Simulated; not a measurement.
# Tuning the hybrid under G0W0: Cs2AgBiBr6 (Fm-3m)

Aim: G0W0 for Cs2AgBiBr6 (Fm-3m) as the exact-exchange fraction of the start is raised.

Program: an electronic-structure code. Level of theory: G0W0 on a series of starts, plane waves, PAW. Results are calculated unless marked as measured.

**What was measured.**

- Gap 2.18 eV: indirect optical gap from Tauc plot, pristine; UV-vis absorption, Tauc plot; film (pristine spin-coated film, about 140 nm) (“Hydrogenated Cs2AgBiBr6 for significantly improved efficiency of lead-free inorganic double perovskite solar cell”, 2022, pmc:9192601).

- Gap 2.3 eV: optical gap from Tauc plot, spherical microflowers; UV-Vis absorption, Tauc plot; powder (spherical microflowers collected from the supernatant, minor side phases) (“Highly-stable, eco-friendly and selective Cs2AgBiBr6 perovskite-based ozone sensor”, 2024, arxiv:2411.18228).

- Gap 2.25 eV: indirect optical gap from Tauc plot; photothermal deflection spectroscopy; film (solution-processed film on quartz, about 200 nm thick) (“Bandgap Lowering in Mixed Alloys of Cs2Ag(SbxBi1-x)Br6 Double Perovskite Thin Films”, 2020, arxiv:2007.00388).

- Gap 2.05 eV: optical gap from Tauc plot, microsheets; UV-Vis absorption, Tauc plot; powder (ligand-free microsheets precipitated at room temperature, minor AgBr and Cs3Bi2Br9 side phases) (“Highly-stable, eco-friendly and selective Cs2AgBiBr6 perovskite-based ozone sensor”, 2024, arxiv:2411.18228).

- Gap 2.12 eV: indirect gap from Tauc plot of optical absorption, Ag:Bi = 1.15:1 in precursor; UV-visible absorption, Tauc plot; 300 K; bulk crystal (hydrothermal single crystal grown in Ag excess, about 500 um thick) (“Highly ordered lead-free double perovskite halides by design”, 2020, arxiv:2006.15818).

This is a selection; 4 further reports are not listed.

In doubt: one-shot GW on d or f shells is unsure, so the values of those runs are not to be relied on.

**1. Starting point**

It takes space group Fm-3m (No. 225, cubic). The conventional cell has a = 11.488 Å, b = 11.488 Å, c = 11.488 Å, α = 90.00°, β = 90.00°, γ = 90.00°. Cs has 12 Br at 4.06 Å nearest. Ag has 6 Br at 2.86 Å nearest. Nearest to Bi lie 6 Br at 2.88 Å. Nearest to Br lie 1 Ag at 2.86 Å and 1 Bi at 2.88 Å and 4 Cs at 4.06 Å. Farther neighbours and most contacts between anions are not listed.

The cell and positions are those that the Materials Project relaxed with its own functionals (PBE, PBE+U or r2SCAN), kept fixed. Spin-orbit coupling is left out unless a step names it.

**2. Start PBE**

G0W0 replaces the xc potential by the self-energy, built once from these orbitals. Only a window of levels is corrected, while the sums run over the empty bands that the input names. This step takes PAW set soft_1 files.

This step: G0W0 on PBE, plane waves, PAW; PAW set soft_1.

File input.yaml:

```yaml
crystal:
  lattice:
    - [0.0, 5.744148, 5.744148]
    - [5.744148, 0.0, 5.744148]
    - [5.744148, 5.744148, 0.0]
  atoms:
    - { symbol: Cs, position: [0.75, 0.75, 0.75] }
    - { symbol: Cs, position: [0.25, 0.25, 0.25] }
    - { symbol: Ag, position: [0.5, 0.5, 0.5] }
    - { symbol: Bi, position: [0.0, 0.0, 0.0] }
    - { symbol: Br, position: [0.749194, 0.250806, 0.250806] }
    - { symbol: Br, position: [0.250806, 0.250806, 0.749194] }
    - { symbol: Br, position: [0.250806, 0.749194, 0.749194] }
    - { symbol: Br, position: [0.250806, 0.749194, 0.250806] }
    - { symbol: Br, position: [0.749194, 0.250806, 0.749194] }
    - { symbol: Br, position: [0.749194, 0.749194, 0.250806] }
kpoints:
  mp_grid: { grid: [2, 2, 2] }
hamiltonian:
  xc: pbe
  pseudopotentials: { kind: paw, paw: { folder: soft_1 } }
scf:
  occupations: { method: fixed }
gw:
  n_empty_bands: 993
  ecut_chi: 110.0
  qp_bands: [v3, c3]
  qp_kpoints: band_edges
  screening: { model: contour_deformation }
```

Started as:

```bash
dft run input.yaml --threads 2 --pin off --max-ram 92160MiB --backend cuda --events-out ev --progress --plain --runs-dir out --devices 1 --max-vram 13GiB
```

Numbers of over 12 decimals in the logs are rounded to 6 here.

What it wrote:

```text
GPUs: using 1 of 1 available (devices: 1).
Engine: dft, x86_64-unknown-linux-gnu
Pseudopotentials: kind: paw
Pseudopotential: Cs, paw, valence charge 9, recommended cutoff 420 eV (normal), soft_1/Cs.paw
Pseudopotential: Ag, paw, valence charge 19, recommended cutoff 420 eV (normal), soft_1/Ag.paw
Pseudopotential: Bi, paw, valence charge 15, recommended cutoff 420 eV (normal), soft_1/Bi.paw
Pseudopotential: Br, paw, valence charge 7, recommended cutoff 420 eV (normal), soft_1/Br.paw
Functional definition: PBE
  parameter kappa = 0.804
  parameter beta = 0.066725
  exchange = pbe_x(kappa = kappa, mu = beta*pi^2/3)
  correlation = pbe_c(beta = beta)
device memory: the entry about to start is reckoned to put 3.3 GiB on a device that reports 37.1 GiB free (of which the cap on the GPU budget leaves the run 13.0 GiB)
GPU FFT provider: cuFFT
GPU libraries: cuBLAS 13.8.2, cuFFT 12.4.0, cuSOLVER 12.3.4
Crystal: 10 atoms, lattice volume = 379.059 Å³
Basis set: ecut = 420 eV, 7391 PW (Γ)
Bands: 57, of which v1, the nominal top of the filled ones, is band 47 counted from 1 (46 counted from 0)
Symmetry: 48 space group operations
Space group: Fm-3m (ITA 225), of the structure as read, at distance tolerance 7.2e-5 Å
k-points: 3 of 8
Non-local potential: Cs, projectors of the file, l = 0: 3, l = 1: 2, l = 2: 2, l = 3: 2
Non-local potential: Ag, projectors of the file, l = 0: 3, l = 1: 2, l = 2: 2, l = 3: 1
Non-local potential: Bi, projectors of the file, l = 0: 2, l = 1: 2, l = 2: 2, l = 3: 1
Non-local potential: Br, projectors of the file, l = 0: 2, l = 1: 2, l = 2: 2
PAW form: soft (Blöchl's): semilocal exchange-correlation on the pseudo side does not see the compensation charge
PAW one-centre angular grid: Cs, 194 points (default); XC on 64 Gauss nodes
PAW one-centre angular grid: Ag, 590 points (default); XC on 64 Gauss nodes
PAW one-centre angular grid: Bi, 590 points (default); XC on 64 Gauss nodes
PAW one-centre angular grid: Br, 110 points (default); XC on 64 Gauss nodes
Initial density: superposition of atomic densities (chi_scale 0.1, normalization cell, long waves kept (reshape's long-wave potential 0.00 eV rms))
Initial wavefunctions: pseudopotential atomic-orbital guess
GPU buffer pool allocated for 216000 grid points (all kernels)
GPU transforms: local potential and band sums: pruned to the plane-wave sphere, on 54×60×60
Functional: x = pbe(κ = 0.804, μ = 0.219515), c = pbe(β = 0.066725)
SCF iter   1: F=—  HF=-48044.532297 eV  |F-HF|=—  |Δ(HF+E_count)|=         —  Δρ=2.81e-2  dr2=6.00e0  ethr=3.10e-3  ⟨swp⟩=5.0  Hψ=571  notcnv=0  defer=17
preconditioner: auto → Resta (q_TF=auto, 2.163 Å⁻¹)  ε∞=3.7  [insulator: Δε(μ)=1.520 eV  Ē_g=9.863 eV  n_scr=58 (ndim 8)  ℏωp=16.2 eV  f_vac=0.014  ε∞_Penn≈3.7]
SCF iter   2: F=—  HF=-48042.747902 eV  |F-HF|=—  |Δ(HF+E_count)|=    1.78e0  Δρ=1.16e-2  dr2=1.34e0  ethr=3.10e-3  ⟨swp⟩=3.0  Hψ=354  notcnv=0  defer=22
SCF iter   3: F=—  HF=-48042.238423 eV  |F-HF|=—  |Δ(HF+E_count)|=   5.09e-1  Δρ=5.17e-3  dr2=2.81e-1  ethr=1.42e-3  ⟨swp⟩=2.0  Hψ=285  notcnv=0  defer=23
SCF iter   4: F=—  HF=-48042.119058 eV  |F-HF|=—  |Δ(HF+E_count)|=   1.19e-1  Δρ=2.01e-3  dr2=3.12e-2  ethr=2.99e-4  ⟨swp⟩=3.0  Hψ=302  notcnv=0  defer=22
SCF iter   5: F=—  HF=-48042.114168 eV  |F-HF|=—  |Δ(HF+E_count)|=   4.89e-3  Δρ=7.24e-4  dr2=2.22e-3  ethr=3.32e-5  ⟨swp⟩=2.7  Hψ=306  notcnv=0  defer=22
SCF iter   6: F=—  HF=-48042.114570 eV  |F-HF|=—  |Δ(HF+E_count)|=   4.02e-4  Δρ=1.14e-4  dr2=6.96e-5  ethr=2.36e-6  ⟨swp⟩=2.0  Hψ=315  notcnv=0  defer=22
SCF iter   7: F=—  HF=-48042.114644 eV  |F-HF|=—  |Δ(HF+E_count)|=   7.46e-5  Δρ=5.09e-5  dr2=1.04e-5  ethr=7.41e-8  ⟨swp⟩=2.0  Hψ=287  notcnv=0  defer=22
SCF iter   8: F=—  HF=-48042.114647 eV  |F-HF|=—  |Δ(HF+E_count)|=   2.99e-6  Δρ=9.52e-6  dr2=4.82e-7  ethr=1.11e-8  ⟨swp⟩=2.0  Hψ=292  notcnv=0  defer=22
SCF iter   9: F=-48042.114648 eV  HF=-48042.114648 eV  |F-HF|=5.94e-9  |Δ(HF+E_count)|=   5.80e-7  Δρ=2.13e-6  dr2=2.33e-8  ethr=1.06e-10  ⟨swp⟩=17.3  Hψ=892  notcnv=0
SCF 1 converged in 9 iterations: F = -48042.114648 eV  dr2 = 2.33e-8
[...]
device memory: the entry about to start is reckoned to put 4.0 GiB (of the 4.0 GiB reckoned in all, the device holds 0.1 GiB already) on a device that reports 37.0 GiB free (of which the cap on the GPU budget leaves the run 13.0 GiB)
NSCF: frozen V_eff on 3 k-points
[...]
device memory: the entry about to start is reckoned to put 6.4 GiB on a device that reports 37.1 GiB free (of which the cap on the GPU budget leaves the run 13.0 GiB)
NSCF: frozen V_eff on 3 k-points
G₀W₀ screening: q 1/3
[... further progress lines ...]
device memory: the entry about to start is reckoned to put 1.4 GiB on a device that reports 40.1 GiB free (of which the cap on the GPU budget leaves the run 13.0 GiB)
NSCF: frozen V_eff on 1 k-points
device memory: the entry about to start is reckoned to put 1.4 GiB on a device that reports 47.7 GiB free (of which the cap on the GPU budget leaves the run 13.0 GiB)
NSCF: frozen V_eff on 1 k-points
SCF converged after 9 iterations
Free energy (F): -48042.114648 eV
Harris-Foulkes:  -48042.114648 eV  (|F-HF|=5.94e-9)
Internal energy: -48042.114648 eV  (E = F + TS)
E sigma→0 (E₀):  -48042.114648 eV
Fermi energy:    3.590328 eV
--- Per-component energies (eV) ---
  E_band       = -852.361267
  E_kinetic    = 1795.321902
  E_local      = -8058.077911  (includes V_loc(G=0)·N_el)
  E_nonlocal   = 797.273124
  E_hartree    = 3355.691507
  E_xc         = -1850.907399
  E_vxc        = -1259.749714  (∫ρ·V_xc dr)
  E_paw        = -38620.703669  (= ΣΔE_a)
  E_vpaw       = -838.499854  (= ΣTr[D̂ρ^β])
  E_aug_tail   = 0.000597  (compensation charges beyond the density's cutoff)
  E_ewald      = -5460.712800
  E_smearing   = -0.000000  (= −TS)
  E_closure    = 0.000000  (closes the sum)
  Σ components = -48042.114648   (vs F -48042.114648, Δ=0.00e0)
--- Band table (eV) ---
  k-point 0: bands = [... 43 lower, 2.6154, 2.6154, 3.0315, 3.0315, 5.9258, 5.9258, 5.9258, 7.2895, ... 6 higher]
  k-point 1: bands = [... 43 lower, 2.3447, 2.3487, 2.5426, 2.5426, 4.9033, 7.1273, 7.1273, 8.6309, ... 6 higher]
  k-point 2: bands = [... 43 lower, 2.2819, 2.6014, 3.0268, 3.5903, 6.3527, 6.3527, 6.6682, 7.8291, ... 6 higher]
--- G₀W₀: contour deformation, 7 samples at zero and on the imaginary axis and 1 off it, 8 q-points, 993 empty bands' worth ---
  eigenvalues of the whole cell's RPA ε∞ on this k-mesh (on a slab, of 1 + 4πα/V) = 5.5200, 5.5200, 5.5200; static W/v taken at q = 0 is 0.181160
  bands read: the sum over 1040 bands ends inside a degenerate multiplet in 1 slot, whose members it reads at an even weight; the widest, k=0: bands 1039 to 1041 (counted from 1) at 2/3 each
  gw.qp_kpoints: band_edges: 3 of 3 stored k-points solved, in 1 pass; an edge of the gap read off the rows below is read off those points alone
    ik  band        ε_KS         Σx   Σc(E_QP)       V_xc       Z   E_QP_lin       E_QP  E_QP is
     0    45      2.6154   -19.7616     2.7975   -15.9032  0.7351     1.5180     1.5544  root
     0    46      3.0315   -26.1968     3.2320   -22.2084  0.7327     2.2591     2.2752  root
     0    47      3.0315   -26.1968     3.2320   -22.2084  0.7327     2.2591     2.2752  root
     0    48      5.9258    -9.4843    -3.4228   -13.2598  0.7697     6.2811     6.2785  root
     0    49      5.9258    -9.4843    -3.4228   -13.2598  0.7697     6.2811     6.2785  root
     0    50      5.9258    -9.4843    -3.4228   -13.2598  0.7697     6.2811     6.2785  root
     1    45      2.3487   -18.6836     1.8974   -16.0072  0.7429     1.5522     1.5697  root
     1    46      2.5426   -22.4643     3.1065   -18.4236  0.7282     1.5814     1.6084  root
     1    47      2.5426   -22.4643     3.1065   -18.4236  0.7282     1.5814     1.6084  root
     1    48      4.9033    -9.5760    -3.4505   -13.3582  0.7754     5.2370     5.2350  root
     1    49      7.1273   -12.3613    -3.4684   -16.2657  0.7253     7.5576     7.5633  root
     1    50      7.1273   -12.3613    -3.4684   -16.2657  0.7253     7.5576     7.5633  root
     2    45      2.6014   -19.7100     2.7927   -15.8566  0.7350     1.5040     1.5406  root
     2    46      3.0268   -26.2044     3.2379   -22.2097  0.7324     2.2537     2.2700  root
     2    47      3.5903   -24.2256     2.4263   -21.1345  0.7464     2.9151     2.9256  root
     2    48      6.3527   -10.3402    -3.5075   -14.2409  0.7596     6.7497     6.7458  root
     2    49      6.3527   -10.3402    -3.5075   -14.2409  0.7596     6.7497     6.7458  root
     2    50      6.6682   -10.8326    -3.6002   -14.8577  0.7511     7.0985     7.0930  root
```

The job ended after 18 s (1 × NVIDIA H100 80GB HBM3 (shared by 6 runs) with 2 threads of AMD EPYC 7R13 (Zen 3), shared host; peak memory 2.2 GiB).

Numbers from this step:

```
bands summed                                 : 1040
RPA ε∞ on this mesh (eigenvalues)            : 5.520, 5.520, 5.520
plane waves in the screening matrix          : 965
q-points in the mesh                         : 8
G0W0 gap on the mesh                         : 2.309 eV
k of the valence top                         : 0, -0.5, -0.5
k of the conduction bottom                   : 0, 0, -0.5
starting gap on the mesh                     : 1.313 eV
Z at the valence top                         : 0.7464
Z at the conduction bottom                   : 0.7754
least direct G0W0 gap on the computed points : 3.627 eV
```

The gap on the mesh goes from 1.31 eV to 2.31 eV, a correction of +1.00 eV. Between the two edge states, bare exchange in place of the xc potential would open the gap by 6.87 eV, and correlation takes back 5.88 eV.

**3. Start PBE with 5 % exact exchange**

The share of exact exchange in the start is moved, to follow start and result together. These starts are built on PBE, whatever the semilocal base run was.

This step: G0W0 on PBE with a share 0.05 of exact exchange, plane waves, PAW; PAW set soft_1.

Edit input.yaml of step 2 so:

```diff
@@ -19,3 +19,3 @@
 hamiltonian:
-  xc: pbe
+  xc: { exchange: pbe, correlation: pbe, exx: { coeff: 0.05 } }
   pseudopotentials: { kind: paw, paw: { folder: soft_1 } }
```

What it wrote:

```text
GPUs: using 1 of 1 available (devices: 1).
[...]
davidson cushion auto → on  (no smearing: the cushion is to keep the highest requested band from converging to the state above it; pin scf.eigensolver.cushion to override)
[...]
GPU FFT provider: cuFFT
GPU libraries: cuBLAS 13.8.2, cuFFT 12.4.0, cuSOLVER 12.3.4
Crystal: 10 atoms, lattice volume = 379.059 Å³
Basis set: ecut = 420 eV, 7391 PW (Γ)
Bands: 57, of which v1, the nominal top of the filled ones, is band 47 counted from 1 (46 counted from 0)
Symmetry: 48 space group operations
[...]
k-points: 3 of 8
[...]
GPU buffer pool allocated for 216000 grid points (all kernels)
[...]
SCF iter   1: F=—  HF=-48044.368838 eV  |F-HF|=—  |Δ(HF+E_count)|=         —  Δρ=2.79e-2  dr2=5.87e0  ethr=1.00e-1  ⟨swp⟩=7.3  Hψ=512  notcnv=0
[...]
0    45      2.3718   -19.7594     2.6614   -16.1480  0.7485     1.3978     1.4218  root
     0    46      2.7941   -25.9213     3.0582   -22.2244  0.7470     2.1459     2.1554  root
     0    47      2.7941   -25.9213     3.0582   -22.2244  0.7470     2.1459     2.1554  root
     0    48      6.0274    -9.4249    -3.3706   -13.1127  0.7820     6.3464     6.3446  root
     0    49      6.0274    -9.4249    -3.3706   -13.1127  0.7820     6.3464     6.3446  root
     0    50      6.0274    -9.4249    -3.3706   -13.1127  0.7820     6.3464     6.3446  root
     1    45      2.1558   -18.6970     1.7861   -16.2238  0.7568     1.4577     1.4687  root
     1    46      2.2937   -22.2811     2.9403   -18.5196  0.7430     1.4544     1.4725  root
[...]
2    47      3.3919   -23.9736     2.2771   -21.1346  0.7600     2.8239     2.8301  root
     2    48      6.4596   -10.2682    -3.4507   -14.0759  0.7729     6.8192     6.8166  root
     2    49      6.4596   -10.2682    -3.4507   -14.0759  0.7729     6.8192     6.8166  root
     2    50      6.7807   -10.7617    -3.5355   -14.6853  0.7659     7.1723     7.1687  root
[key lines of the parts left out:]
Free energy (F): -48046.503285 eV
Fermi energy:    3.391889 eV
```

The job ended after 77 s (1 × NVIDIA H100 80GB HBM3 (shared by 6 runs) with 2 threads; peak memory 2.3 GiB; 97 s of CPU time).

This step gave:

* bands summed: 1040
* RPA ε∞ on this mesh (eigenvalues): 4.963, 4.963, 4.963
* plane waves in the screening matrix: 965
* q-points in the mesh: 8
* G0W0 gap on the mesh: 2.477 eV
* k of the valence top: 0, -0.5, -0.5
* k of the conduction bottom: 0, 0, -0.5
* starting gap on the mesh: 1.619 eV
* Z at the valence top: 0.7600
* Z at the conduction bottom: 0.7871
* least direct G0W0 gap on the computed points: 3.834 eV

Against the run with 2×2×2 mesh, 993 empty bands, screening to 110 eV, PAW set soft_1 files on PBE, the gap moves by +0.17 eV, while the start moved by +0.31 eV.

**4. Start PBE with 40 % exact exchange**

This step: G0W0 on PBE with a share 0.4 of exact exchange, plane waves, PAW; PAW set soft_1.

Edit input.yaml of step 3 so:

```diff
@@ -19,3 +19,3 @@
 hamiltonian:
-  xc: { exchange: pbe, correlation: pbe, exx: { coeff: 0.05 } }
+  xc: { exchange: pbe, correlation: pbe, exx: { coeff: 0.4 } }
   pseudopotentials: { kind: paw, paw: { folder: soft_1 } }
```

What it wrote:

```text
GPUs: using 1 of 1 available (devices: 1).
[...]
GPU FFT provider: cuFFT
GPU libraries: cuBLAS 13.8.2, cuFFT 12.4.0, cuSOLVER 12.3.4
Crystal: 10 atoms, lattice volume = 379.059 Å³
Basis set: ecut = 420 eV, 7391 PW (Γ)
Bands: 57, of which v1, the nominal top of the filled ones, is band 47 counted from 1 (46 counted from 0)
Symmetry: 48 space group operations
[...]
k-points: 3 of 8
[...]
1    45      0.5176   -21.3249     2.0920   -19.4692  0.8156     0.7533     0.7538  root
     1    46      0.5176   -21.3249     2.0920   -19.4692  0.8156     0.7533     0.7538  root
[...]
2    47      1.9623   -22.6100     1.5194   -21.4045  0.8288     2.2755     2.2762  root
     2    48      7.2725    -9.7938    -3.0995   -12.8593  0.8384     7.2385     7.2385  root
     2    49      7.2725    -9.7938    -3.0995   -12.8593  0.8384     7.2385     7.2385  root
     2    50      7.6275   -10.2845    -3.1534   -13.4143  0.8344     7.6039     7.6039  root
[key lines of the parts left out:]
Free energy (F): -48077.833797 eV
Fermi energy:    1.962343 eV
```

Elapsed: 92 s, on 1 × NVIDIA H100 80GB HBM3 (shared by 6 runs) with 2 threads; peak memory 2.3 GiB.

This step gave:

| Property | Result |
| --- | --- |
| bands summed | 1040 |
| RPA ε∞ on this mesh (eigenvalues) | 3.074, 3.074, 3.074 |
| plane waves in the screening matrix | 965 |
| G0W0 gap on the mesh | 3.492 eV |
| k of the valence top | 0, -0.5, -0.5 |
| k of the conduction bottom | 0, 0, -0.5 |
| starting gap on the mesh | 3.889 eV |
| least direct G0W0 gap on the computed points | 4.841 eV |

Against the run with 2×2×2 mesh, 993 empty bands, screening to 110 eV, PAW set soft_1 files on PBE with 5 % exact exchange, the gap moves by +1.02 eV, while the start moved by +2.27 eV.

**5. Start PBE with 50 % exact exchange**

This step: G0W0 on PBE with a share 0.5 of exact exchange, plane waves, PAW; PAW set soft_1.

Edit input.yaml of step 4 so:

```diff
@@ -19,3 +19,3 @@
 hamiltonian:
-  xc: { exchange: pbe, correlation: pbe, exx: { coeff: 0.4 } }
+  xc: { exchange: pbe, correlation: pbe, exx: { coeff: 0.5 } }
   pseudopotentials: { kind: paw, paw: { folder: soft_1 } }
```

What it wrote:

```text
GPUs: using 1 of 1 available (devices: 1).
[...]
GPU FFT provider: cuFFT
GPU libraries: cuBLAS 13.8.2, cuFFT 12.4.0, cuSOLVER 12.3.4
Crystal: 10 atoms, lattice volume = 379.059 Å³
Basis set: ecut = 420 eV, 7391 PW (Γ)
Bands: 57, of which v1, the nominal top of the filled ones, is band 47 counted from 1 (46 counted from 0)
Symmetry: 48 space group operations
[...]
k-points: 3 of 8
[...]
1    45      0.0015   -21.1389     1.9202   -19.8190  0.8304     0.5989     0.6019  root
     1    46      0.0015   -21.1389     1.9202   -19.8190  0.8304     0.5989     0.6019  root
[...]
2    47      1.5435   -22.3271     1.3676   -21.5606  0.8427     2.1423     2.1446  root
     2    48      7.5227    -9.6663    -3.0118   -12.4956  0.8513     7.3404     7.3401  root
     2    49      7.5227    -9.6663    -3.0118   -12.4956  0.8513     7.3404     7.3401  root
     2    50      7.8860   -10.1542    -3.0604   -13.0345  0.8477     7.7063     7.7060  root
[key lines of the parts left out:]
Free energy (F): -48086.964285 eV
Fermi energy:    1.543479 eV
```

Run time: 1.8 min. Hardware: 1 × NVIDIA H100 80GB HBM3 (shared by 6 runs) with 2 threads; peak memory 2.3 GiB.

This step gave:

```yaml
bands_summed: 1040
rpa_eps_infinity_on_this_mesh_eigenvalues: 2.821, 2.821, 2.821
plane_waves_in_the_screening_matrix: 965
g0w0_gap_on_the_mesh: 3.743 eV
k_of_the_valence_top: 0, -0.5, -0.5
k_of_the_conduction_bottom: 0, 0, -0.5
starting_gap_on_the_mesh: 4.571 eV
least_direct_g0w0_gap_on_the_computed_points: 5.079 eV
```

Against the run with 2×2×2 mesh, 993 empty bands, screening to 110 eV, PAW set soft_1 files on PBE with 40 % exact exchange, the gap moves by +0.25 eV, while the start moved by +0.68 eV.

[end of part 1 of 2]

[Paths, hosts, dates, memory and timing lines, banners, echoed tables and standing remarks are left out of the program output.]

[Logs are printed without paths, hosts, clocks, repeated set-up lines and the standing remarks that a program may print on its own settings, such as how far it seeks lower states.]

[Runs of the session that timed out or met a known fault of the program may be left out.]

[Cells called generated may have been cut or substituted from an entry of the Crystallography Open Database or the Materials Project.]

[Hosts, paths, dates, database ids (printed as entryN), source tags and the programs' standing remarks are cut or masked in the printed files.]
